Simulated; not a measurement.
# LiF (Fm-3m): V_Li-H2, q = +1, part 2 of 2

How does the lattice of LiF (Fm-3m) respond to V_Li-H2 at charge +1, and which states lie at the filling edge? The model is a cell of 54 host atoms with 1 Li taken out and 2 H put in.

Plane-wave PAW DFT, PBEsol; relaxation and single points of a defect supercell at fixed charge in a uniform background.

So far: The starting structure; Relaxation, PBEsol.

## 2. Relaxation, PBEsol (continued)

Level of this step: plane-wave PAW DFT, PBEsol; relaxation of all atoms of a defect supercell at fixed charge in a uniform background; PAW set soft_1.

Relaxation path (22 of 26):

| step | energy less that of the first step (eV) | largest force component (eV/Å) |
| --- | --- | --- |
| 1 | 0.0000 | 4.7038 |
| 2 | -1.0933 | 2.7693 |
| 3 | -1.6045 | 1.0528 |
| 5 | -1.7989 | 0.1307 |
| 6 | -1.7851 | 0.3807 |
| 7 | -1.8095 | 0.0284 |
| 8 | -1.8100 | 0.0099 |
| 9 | -1.8101 | 0.0065 |
| 11 | -1.8102 | 0.0107 |
| 12 | -1.8105 | 0.0157 |
| 13 | -1.7843 | 0.5134 |
| 14 | -1.8107 | 0.0259 |
| 15 | -1.8110 | 0.0234 |
| 16 | -1.8115 | 0.0333 |
| 18 | -1.8198 | 0.1491 |
| 19 | -1.8245 | 0.2876 |
| 20 | -1.8581 | 0.2055 |
| 21 | -1.9025 | 0.2221 |
| 22 | -1.9318 | 0.1687 |
| 24 | -1.9409 | 0.0277 |
| 25 | -1.9415 | 0.0218 |
| 26 | -1.9418 | 0.0142 |

Relaxation steps 6, 13 were tried and not accepted.

The atoms that moved most (Å, from the sites as typed, ahead of the random displacement, the mean shift of all atoms taken out):

| atom | dx | dy | dz | length |
| --- | --- | --- | --- | --- |
| H55 | -0.001 | 1.002 | 0.475 | 1.109 |
| H54 | 0.002 | -0.017 | 0.459 | 0.460 |
| F32 | 0.015 | -0.174 | -0.020 | 0.176 |
| F28 | 0.001 | -0.018 | 0.159 | 0.160 |
| F34 | 0.155 | -0.033 | -0.018 | 0.160 |
| F44 | -0.156 | -0.004 | -0.019 | 0.157 |
| F50 | 0.000 | -0.019 | -0.152 | 0.154 |
| F46 | -0.015 | 0.137 | -0.018 | 0.139 |

The largest force component ends at 0.0142 eV/Å, within the tolerance of 0.02 eV/Å. The energy fell by 1.94 eV, counted from the randomly displaced start.

The atoms nearest to the centre after the run:

| atom | distance (Å) |
| --- | --- |
| H55 | 0.469 |
| H54 | 0.570 |
| F50 | 1.845 |
| F28 | 1.851 |
| F46 | 2.135 |
| F34 | 2.154 |
| F44 | 2.164 |
| F32 | 2.184 |

Neighbours of the added atoms: H54: H55 1.04, F28 1.28, F34 2.22 Å; H55: H54 1.04, F50 1.38, F44 2.21 Å.

Among the atoms that came to bonding distance: F50–H55 1.38 Å (from 2.25).

## 3. Single point

Defect states can disperse in a cell of this size, so the energy is taken again at a 2×2×2 shifted mesh, on the relaxed structure. This run also reports how far each state near the gap is spread, and the spin density at the nuclei.

The sampling is now a 2×2×2 shifted mesh.

Contents of qp1_M2.point/input.yaml:

```yaml
crystal:
  checkpoint: "../qp1_M2.relax.run"
  host: checkpoint
total_charge: 1
basis:
  ecutwfc: 420
  xc_grid: 2
hamiltonian:
  xc: pbesol
  pseudopotentials: { kind: paw, paw: { folder: soft_1 }, xc_functional: pbe }
kpoints:
  mp_grid: { grid: [2, 2, 2], shift: [0.5, 0.5, 0.5] }
magnetization:
  spin_polarized: true
  initial_magnetization: 2
  spin_locking: { lock_magnetization: hard }
scf:
  occupations: { method: fermi_dirac, width: 0.01 }
  max_iter: 100
output:
  forces: true
  eigenvalues: true
  charged_corrections:
    epsilon: 2.09
    static_epsilon: 9.46
    defect_position: [0.666667, 0.666667, 0.333333]
  eigenstates: { localisation: true }
  populations: true
  efg: {}
  band_densities: [{ bands: [v1, v1] }, { bands: [c1, c1] }]
  write_density: true
  write_potential: true
  volumetric_format: npy
checkpoint:
  read: "../qp1_M2.relax.run"
  write: "../qp1_M2.point.run"
  compress: false
  write_wavefunctions: false
  write_every: 100000
```

The run is started by

```bash
$ dft run input.yaml --threads 4 --pin off --max-ram 7536MiB --backend cpu --events-out ev --progress --plain --runs-dir out
```

Numbers of over 12 decimals in the logs are rounded to 6 here.

Output:

```text
[...]
crystal.checkpoint: the structure is that of <dir>, a `relax` run, at its step 26: its result, under pbesol at a charge of 1 e; 55 atoms read, 0 with a starting moment; crystal.structure_sha256 for this input is
[...]
Crystal: 55 atoms, lattice volume = 434.138 Å³
Basis set: ecut = 420 eV, 8441 PW (Γ), exchange–correlation on 120×120×120 points (8 copies of the dense FFT grid, shifted against one another)
Bands: 190, of which v1, the nominal top of the filled ones, is band 134 counted from 1 (133 counted from 0)
Symmetry: 1 space group operations
[...]
k-points: 4 of 8 (time reversal used)
[...]
Stability of the state it starts from, as read at its close in the collinear treatment: not read negative (Ritz values of 1 − χ₀K, real part plus size of imaginary part, from 0.95 to 1.1, by its mixing steps under no symmetry); [...]
Starting moments: Σ|m| = 2 μB on 55 of 55 sites; this step starts from the density that it was given
[...]
iter 1 solved again at ethr=3.61e-5 eV; its pass at ethr=3.10e-3 eV (dr2=9.68e-2 eV) is discarded
[...]
SCF iter  14: F=-27000.464978 eV  HF=-27000.464978 eV  |F-HF|=1.75e-9  |Δ(HF+E_count)|=   5.53e-9  Δρ=1.20e-6 (↑7.93e-7 ↓1.20e-6)  dr2=8.70e-9  dr2_m=1.07e-9  M=2.000 μB ∫|m|=2.091 μB  ethr=3.73e-11  ⟨swp⟩=4.9  Hψ=5857  notcnv=0
SCF 1 converged in 14 iterations: F = -27000.464978 eV  dr2 = 8.70e-9
[...]
SCF converged after 14 iterations
[...]
Magnetization: 2.0000 μB (135.0000 up, 133.0000 down)
Absolute magnetization: 2.0907 μB (∫|ρ↑−ρ↓|, with the PAW one-centre terms)
[...]
Per-site moments (μB) at R_I (Å): [(0.00138625, 0.811940), (0.073746, 0.830048), (-0.000266068, 0.824680), [... 52 left out ...]
Free energy (F): -27000.464978 eV
[...]
Internal energy: -27000.457379 eV  (E = F + TS)
E sigma→0 (E₀):  -27000.461179 eV
Entropy (-TS):   -0.007599 eV (-0.138 meV/atom)
Fermi energy:    2.222989 (↑ 6.999816, ↓ 0.869189) eV
[...]
--- Forces (eV/Å), atoms counted from 1 ---
  atom   1  Li    -0.01195427    -0.01436839    -0.02749225
  atom   2  F     -0.00680531    -0.00386192    -0.01242988
  [... 6 atoms left out ...]
  atom   9  Li    -0.01083881     0.01195466     0.00255561
  [... 5 atoms left out ...]
  atom  15  Li    -0.01462766    -0.01856335    -0.00953284
  [... 12 atoms left out ...]
  atom  28  F     -0.00629080    -0.00685834    -0.05474669
  [... 3 atoms left out ...]
  atom  32  F     -0.02932794    -0.00971931     0.00484591
  [... 1 atom left out ...]
  atom  34  F      0.01135713     0.03016723    -0.00521206
  [... 9 atoms left out ...]
  atom  44  F     -0.00977748    -0.02937225     0.00255586
  [... 1 atom left out ...]
  atom  46  F      0.03022403     0.00862884    -0.00701381
  [... 3 atoms left out ...]
  atom  50  F      0.00608145     0.00437160     0.04411560
  [... 3 atoms left out ...]
  atom  54  H     -0.00416657    -0.00442105     0.05622866
  atom  55  H      0.00293512     0.00294406    -0.04741625
  max |Σ_I F_I| component: 1.43e-5 eV/Å
--- PAW observables at the nuclei: V_zz in 10²¹ V/m², potentials from the cell's mean, atoms counted from 1 ---
  [... 16 lines on atoms farther from the defect left out ...]
  atom   9  Li V_zz =    -0.018169   η = 0.9863   by run symmetry: allowed
            electrostatic potential = -166.679876 V   contact ρ = 92.989151 e/Å³   contact ρ_s (e/Å³): all electrons -0.007253, valence -0.007136
  [... 10 lines on atoms farther from the defect left out ...]
  atom  15  Li V_zz =    +0.039406   η = 0.5749   by run symmetry: allowed
[...]
atom  28  F  V_zz =   +10.587899   η = 0.0499   by run symmetry: allowed
[...]
atom  32  F  V_zz =    +2.190607   η = 0.5497   by run symmetry: allowed
[...]
atom  34  F  V_zz =    +2.110867   η = 0.6268   by run symmetry: allowed
[...]
atom  44  F  V_zz =    +2.188667   η = 0.5625   by run symmetry: allowed
[...]
atom  46  F  V_zz =    +2.104450   η = 0.6420   by run symmetry: allowed
[...]
atom  50  F  V_zz =    +8.480689   η = 0.0784   by run symmetry: allowed
[...]
atom  54  H  V_zz =    +0.748365   η = 0.0037   by run symmetry: allowed
[...]
atom  55  H  V_zz =    +0.669187   η = 0.0056   by run symmetry: allowed
[...]
--- Charged-cell corrections in eV (Makov–Payne, q = +1.000 e, ε = 2.090 of the electrons, 9.460 with the ions) ---
[...]
E_corr1          = +1.314032  (monopole, q²α_M/2εL)
  F Makov-Payne    = n/a  (the rows are of the electrons' constant alone; dft place-levels tells what screens the charge)
[...]
--- Band table (eV; the first three rows and the last of 8) ---
[...]
[... further k-points left out ...]
--- Löwdin populations: 55 sites ---
  site symbol       q [e]    m [muB]
     0     Li      2.2157     0.0015
     1      F      7.6605     0.0785
  [... 6 atoms left out ...]
     8     Li      2.2185    -0.0011
  [... 5 atoms left out ...]
    14     Li      2.2179    -0.0005
  [... 12 atoms left out ...]
    27      F      7.5293     0.1518
  [... 3 atoms left out ...]
    31      F      7.6569     0.1027
  [... 1 atom left out ...]
    33      F      7.6564     0.1035
  [... 9 atoms left out ...]
    43      F      7.6564     0.1035
  [... 1 atom left out ...]
    45      F      7.6560     0.1040
  [... 3 atoms left out ...]
    49      F      7.5555     0.1515
  [... 3 atoms left out ...]
    53      H      0.7709     0.2528
    54      H      0.8066     0.3153
  spilling = 0.005594 (of n_electrons = 268.000000)
--- Band densities, each state counted as filled ---
  window                                       electrons  max residual (eV)  cut levels
  bands: [v1, v1]                    1.000000 + 1.000000             2.2e-7           0
  bands: [c1, c1]                    1.000000 + 1.000000             8.1e-6           0
```

It took 78 s on 4 threads of Arm Neoverse V1, shared host; peak memory 1.9 GiB.

Under PBEsol at a 2×2×2 shifted mesh the largest force component on this structure is 0.06 eV/Å.

From eigenstates.tsv, first k-point; energies on the run's zero. The participation number counts the atoms that a state is spread over, of 55; bands count from 0.

| spin | band | energy (eV) | occupation | participation | largest share on | share |
| --- | --- | --- | --- | --- | --- | --- |
| down | 127 | 0.727 | 1.00 | 19.6 | F4 | 0.09 |
| down | 128 | 0.729 | 1.00 | 18.3 | F48 | 0.13 |
| down | 129 | 0.775 | 1.00 | 19.6 | F34 | 0.08 |
| down | 130 | 0.779 | 1.00 | 19.9 | F53 | 0.09 |
| down | 131 | 0.857 | 0.78 | 11.5 | F32 | 0.12 |
| down | 132 | 0.871 | 0.46 | 26.7 | F48 | 0.06 |
| down | 133 | 0.920 | 0.01 | 18.2 | F4 | 0.10 |
| down | 134 | 5.158 | 0.00 | 5.3 | H55 | 0.29 |
| down | 135 | 10.466 | 0.00 | 51.8 | F6 | 0.03 |
| down | 136 | 11.286 | 0.00 | 42.7 | F28 | 0.05 |
| down | 137 | 11.554 | 0.00 | 50.5 | F28 | 0.03 |
| up | 129 | 0.681 | 1.00 | 21.7 | F36 | 0.08 |
| up | 130 | 0.689 | 1.00 | 25.4 | F53 | 0.06 |
| up | 131 | 0.699 | 1.00 | 19.8 | F30 | 0.09 |
| up | 132 | 0.776 | 1.00 | 27.2 | F4 | 0.05 |
| up | 133 | 0.790 | 1.00 | 25.3 | F48 | 0.06 |
| up | 134 | 3.525 | 1.00 | 5.8 | H55 | 0.26 |
| up | 135 | 10.419 | 0.00 | 52.3 | F6 | 0.03 |
| up | 136 | 11.168 | 0.00 | 34.5 | F28 | 0.07 |
| up | 137 | 11.495 | 0.00 | 51.9 | F51 | 0.03 |
| up | 138 | 11.737 | 0.00 | 47.7 | F30 | 0.04 |
| up | 139 | 11.817 | 0.00 | 44.6 | F22 | 0.03 |

Löwdin populations of the atoms near the centre, and their excess over far atoms of the same element, which can also hold differences between inequivalent host sites (the log counts sites from 0):

| atom | distance from the centre (Å) | electrons | excess |
| --- | --- | --- | --- |
| H55 | 0.47 | 0.807 | - |
| H54 | 0.57 | 0.771 | - |
| F50 | 1.84 | 7.555 | -0.136 |
| F28 | 1.85 | 7.529 | -0.162 |
| F46 | 2.13 | 7.656 | -0.036 |
| F34 | 2.15 | 7.656 | -0.035 |
| F44 | 2.16 | 7.656 | -0.035 |
| F32 | 2.18 | 7.657 | -0.035 |

The largest moments in the atoms' spheres: H55 0.13, F50 0.12, F28 0.12, H54 0.11, F46 0.10, F34 0.10 μB.

Isotropic hyperfine couplings from the contact spin densities (Fermi contact term with core polarisation, no dipolar part), the largest:

| atom | isotope | distance from the centre (Å) | contact spin density (e/Å³) | A (MHz) |
| --- | --- | --- | --- | --- |
| F28 | 19F | 1.85 | 1.23 | 384.1 |
| F50 | 19F | 1.84 | 1.20 | 374.2 |
| H55 | 1H | 0.47 | 1.05 | 348.2 |
| H54 | 1H | 0.57 | 0.818 | 270.8 |
| F34 | 19F | 2.15 | 0.231 | 72.1 |
| F44 | 19F | 2.16 | 0.231 | 72.0 |
| F46 | 19F | 2.13 | 0.231 | 72.0 |
| F32 | 19F | 2.18 | 0.231 | 72.0 |
| F2 | 19F | 4.48 | 0.0185 | 5.8 |
| F4 | 19F | 4.47 | 0.0184 | 5.7 |

Spin density in the ac plane at fractional y = 0.667, through the centre, with atoms of Li and H within 0.45 Å of it.

Ten even steps from '0' (0.00 e/Å³) to '9' (0.44 e/Å³), each cell a mean:
```
000000000000000000000000
000000000000000000000000
000000000000000000000000
000000000000000000000000
000000000000000000000000
000000000000000000000000
000000000000000000000000
000000000000000000000000
000000000000000000000000
000000000000000000000000
000000000000000000000000
000000000000000000000000
000000000000000000000000
000000000000012210000000
000000000000015642000000
000000000000015996100000
000000000000002599300000
000000000000000135300000
000000000000000001100000
000000000000000000000000
000000000000000000000000
000000000000000000000000
000000000000000000000000
000000000000000000000000
```
Columns run along a (8.5 Å), rows up along c (8.5 Å). Atoms in or near the plane, at fractional coordinates: Li at (0.00, 0.00), Li at (0.00, 0.34), Li at (0.00, 0.67), Li at (0.33, 0.00), Li at (0.33, 0.32), Li at (0.33, 0.67), Li at (0.66, 0.00), Li at (0.66, 0.67), H at (0.62, 0.38), H at (0.70, 0.29).

Electrostatic potential energy in the ac plane at fractional y = 0.667, through the centre, with atoms of Li and H within 0.45 Å of it. With pseudopotentials it is smooth inside the atoms' cores, unlike the true potential.

Ten even steps from '0' (-28 eV) to '9' (8 eV), each cell a mean:
```
027999730279997202799972
447999975479999754799997
888999998889999988899999
999999999999999999999999
999999999999999999999999
899998667999987689999876
379998413799984137999841
048998400389984003899840
027999730279997202799972
447999975579999754799997
888999999889999988899999
999999999999999999999999
999999999999999999999999
899998778999988999999876
379998424899974689999841
038998400489985555899840
027999720279998753699973
557999964479999986799997
889999998889999999999999
999999999999999999999999
999999999999999999999999
899998768999987689999877
479998423799984237999842
048998400389984003899840
```
Columns run along a (8.5 Å; values clipped at the 3rd and 97th percentile), rows up along c (8.5 Å). Atoms in or near the plane, at fractional coordinates: Li at (0.00, 0.00), Li at (0.00, 0.34), Li at (0.00, 0.67), Li at (0.33, 0.00), Li at (0.33, 0.32), Li at (0.33, 0.67), Li at (0.66, 0.00), Li at (0.66, 0.67), H at (0.62, 0.38), H at (0.70, 0.29).

Valence density in the ac plane at fractional y = 0.667, through the centre, with atoms of Li and H within 0.45 Å of it. It is the smooth field of the valence electrons, not physical close to the nuclei.

Values in e/Å³, 13 rows by 16 columns, each cell a mean:
```
3.0 0.4 0.1 0.1 0.3 2.6 1.1 0.1 0.1 0.1 1.9 2.1 0.1 0.1 0.1 1.0
0.1 0.1 0.1 0.1 0.1 0.1 0.1 0.1 0.1 0.1 0.1 0.1 0.1 0.1 0.1 0.1
0.1 0.1 0.1 0.1 0.1 0.1 0.1 0.1 0.1 0.1 0.1 0.1 0.1 0.1 0.1 0.1
1.3 0.1 0.1 0.1 1.3 2.5 0.2 0.1 0.1 0.5 2.5 0.6 0.1 0.1 0.2 2.1
4.5 0.4 0.1 0.1 0.8 4.5 1.2 0.1 0.1 0.2 4.0 2.9 0.1 0.1 0.1 2.2
0.3 0.1 0.1 0.1 0.1 0.1 0.2 0.1 0.1 0.1 0.1 0.2 0.1 0.1 0.1 0.1
0.1 0.1 0.1 0.1 0.1 0.1 0.1 0.1 0.1 0.1 0.1 0.1 0.1 0.1 0.1 0.1
0.5 0.1 0.1 0.1 0.4 0.5 0.1 0.2 0.2 0.4 0.3 0.1 0.1 0.1 0.1 1.0
4.6 0.3 0.1 0.1 1.6 5.6 0.9 0.1 0.1 0.4 0.7 0.6 0.2 0.1 0.1 3.2
0.8 0.2 0.1 0.1 0.2 1.2 0.6 0.1 0.1 0.1 0.2 0.4 0.3 0.2 0.1 0.2
0.1 0.1 0.1 0.1 0.1 0.1 0.1 0.1 0.1 0.1 0.1 0.1 0.1 0.1 0.1 0.1
0.1 0.1 0.1 0.1 0.2 0.1 0.1 0.1 0.1 0.1 0.2 0.1 0.1 0.1 0.1 0.2
2.8 0.2 0.1 0.1 1.7 4.6 0.5 0.1 0.1 0.6 4.6 1.6 0.1 0.1 0.2 3.3
```
Columns run along a (8.5 Å), rows up along c (8.5 Å). Atoms in or near the plane, at fractional coordinates: Li at (0.00, 0.00), Li at (0.00, 0.34), Li at (0.00, 0.67), Li at (0.33, 0.00), Li at (0.33, 0.32), Li at (0.33, 0.67), Li at (0.66, 0.00), Li at (0.66, 0.67), H at (0.62, 0.38), H at (0.70, 0.29).

From the caveats of place-levels on the PBEsol run of this state at a 2×2×2 shifted mesh, each cut to its opening words:

- charge +1 (2 μB): it parts from the run at its places by a charge that spreads by about 3 Å along one vector (1.2 Å or more is wide), by its potential at epsilon 2.09, taken for [...]
- charge +1 (2 μB): its alignment with the host at atomic sites is doubtful: the cell is too small to show whether the defect's potential has decayed: take a larger one
- charge +1 (2 μB): its moments are held at its close (magnetization.spin_locking), by a field of 1.352 eV a Bohr magneton, and its energy and levels are of the state that this [...]

## 4. Summary of results

```yaml
charge: +1
total_moment: 2.00 μB, locked in the input
energy_over_the_lowest_state_of_this_charge_uncorrected: 5.98 eV
energy_gained_in_the_first_finished_relaxation_of_this_state_as_set_up: 1.94 eV, from the start as set up
largest_displacement_from_the_places_given_at_the_start: 1.11 Å
atoms_nearest_to_the_centre: H 0.47, H 0.57, F 1.84, F 1.85, F 2.13, F 2.15, F 2.16, F 2.18 Å
correction_by_place_levels_image_charge_and_alignment_pbesol: 0.08 eV
states_at_the_filling_edge: filled in part
largest_moment_in_an_atom_s_sphere: 0.13 μB on H55; 1 other comes within a tenth of that
```

In words: At charge +1 the cell relaxes by 1.94 eV from its start (a figure that depends in part on that start) in its first finished relaxation; after the last one (PBEsol) atoms stand up to 1.11 Å from the places given at the start. place-levels (PBEsol) holds charge +1 at 0 μB (lowest) and 2 μB (5.85 eV over the lowest), and puts (+2/+1) at 0.00 eV (with band filling) and (+1/0) at 5.71 eV above the valence top, with a gap of 9.06 eV. Another run of this charge, with another spin or start, lies 5.98 eV lower under PBEsol at a 2×2×2 shifted mesh, so this is not the ground state. The energy fell by 1.942 eV from the randomly displaced start; against the sites as typed, H55 ends farthest off, by 1.11 Å, once the mean shift is taken out. Under PBEsol at a 2×2×2 shifted mesh, some levels at the filling edge are filled in part, under a smearing of 0.01 eV. Keep in mind: the images are only 8.5 Å apart; PBEsol makes the gap too small and tends to spread out bound carriers.

[Logs are printed without paths, hosts, clocks, repeated set-up lines and the standing remarks that a program may print on its own settings, such as how far it seeks lower states.]

[Hosts, paths, dates, database ids (printed as entryN), source tags and the programs' standing remarks are cut or masked in the printed files.]

[A defect's name tells the site on which it was built; relaxed atoms can leave that site.]

[For some hosts the program warned that the k-mesh of the response run may be too coarse for force constants and the static dielectric constant; such warnings are not shown here.]
